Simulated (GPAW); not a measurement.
ZnBr2 (R-3m), treated twice.

```
Zn Br
1.0
     1.90429    1.09944    7.35205
    -1.90429    1.09944    7.35205
     0.00000   -2.19889    7.35205
Zn Br
1 2
Direct
  0.00000 0.00000 0.00000
  0.26632 0.26632 0.26632
  0.73368 0.73368 0.73368
```

The cell and positions are those that the Materials Project relaxed with its own functionals (PBE, PBE+U or r2SCAN), kept fixed.

The first (GPAW, G0W0 on LDA, PAW, 4×4×4 mesh, 97 bands, screening to 60 eV, Godby-Needs plasmon pole) moved the gap on the mesh from 3.02 eV to 5.06 eV.

**Question.** What gap does the second give (GPAW, G0W0 on LDA, PAW, 4×4×4 mesh, 97 bands, screening to 60 eV, full frequency, Hilbert transform)?

5.03 eV, that is −0.03 eV from the first. These two treatments agree here; that need not hold for other pole counts or grids.

These stock PAW sets were not made for GW; the filled d or f shell of Br lies in the frozen core, which bears on start and correction.

In the G0W0 run levels were corrected at 2 k points alone, so a gap called «on the mesh» is the least over those, and an edge elsewhere would be missed.

Measured cost of this study's runs, whether or not they are used above (GPAW, LDA, ZnBr2, 3 atoms, cutoff 600 eV), all on 4 MPI ranks of Arm Neoverse V2, shared host:

| run | k-mesh | bands | screening cutoff | frequencies | wall time |
| --- | --- | --- | --- | --- | --- |
| SCF | 8×8×8 | – | – | – | 52 s |
| states at fixed density | 4×4×4 | 219 | – | – | 4.2 min |
| G0W0 | 4×4×4 | 97 | 60 eV | plasmon pole | 4 min |
| G0W0 | 4×4×4 | 97 | 60 eV | full frequency | 4.5 min |

Each time is that of one step. Some steps read the files of earlier runs, which need not all be listed here.

[Paths, hosts, dates, memory and timing lines, banners, echoed tables and standing remarks are left out of the program output.]

[Logs are printed without paths, hosts, clocks, repeated set-up lines and the standing remarks that a program may print on its own settings, such as how far it seeks lower states.]

[Runs of the session that timed out or met a known fault of the program may be left out.]

[Hosts, paths, dates, database ids (printed as entryN), source tags and the programs' standing remarks are cut or masked in the printed files.]
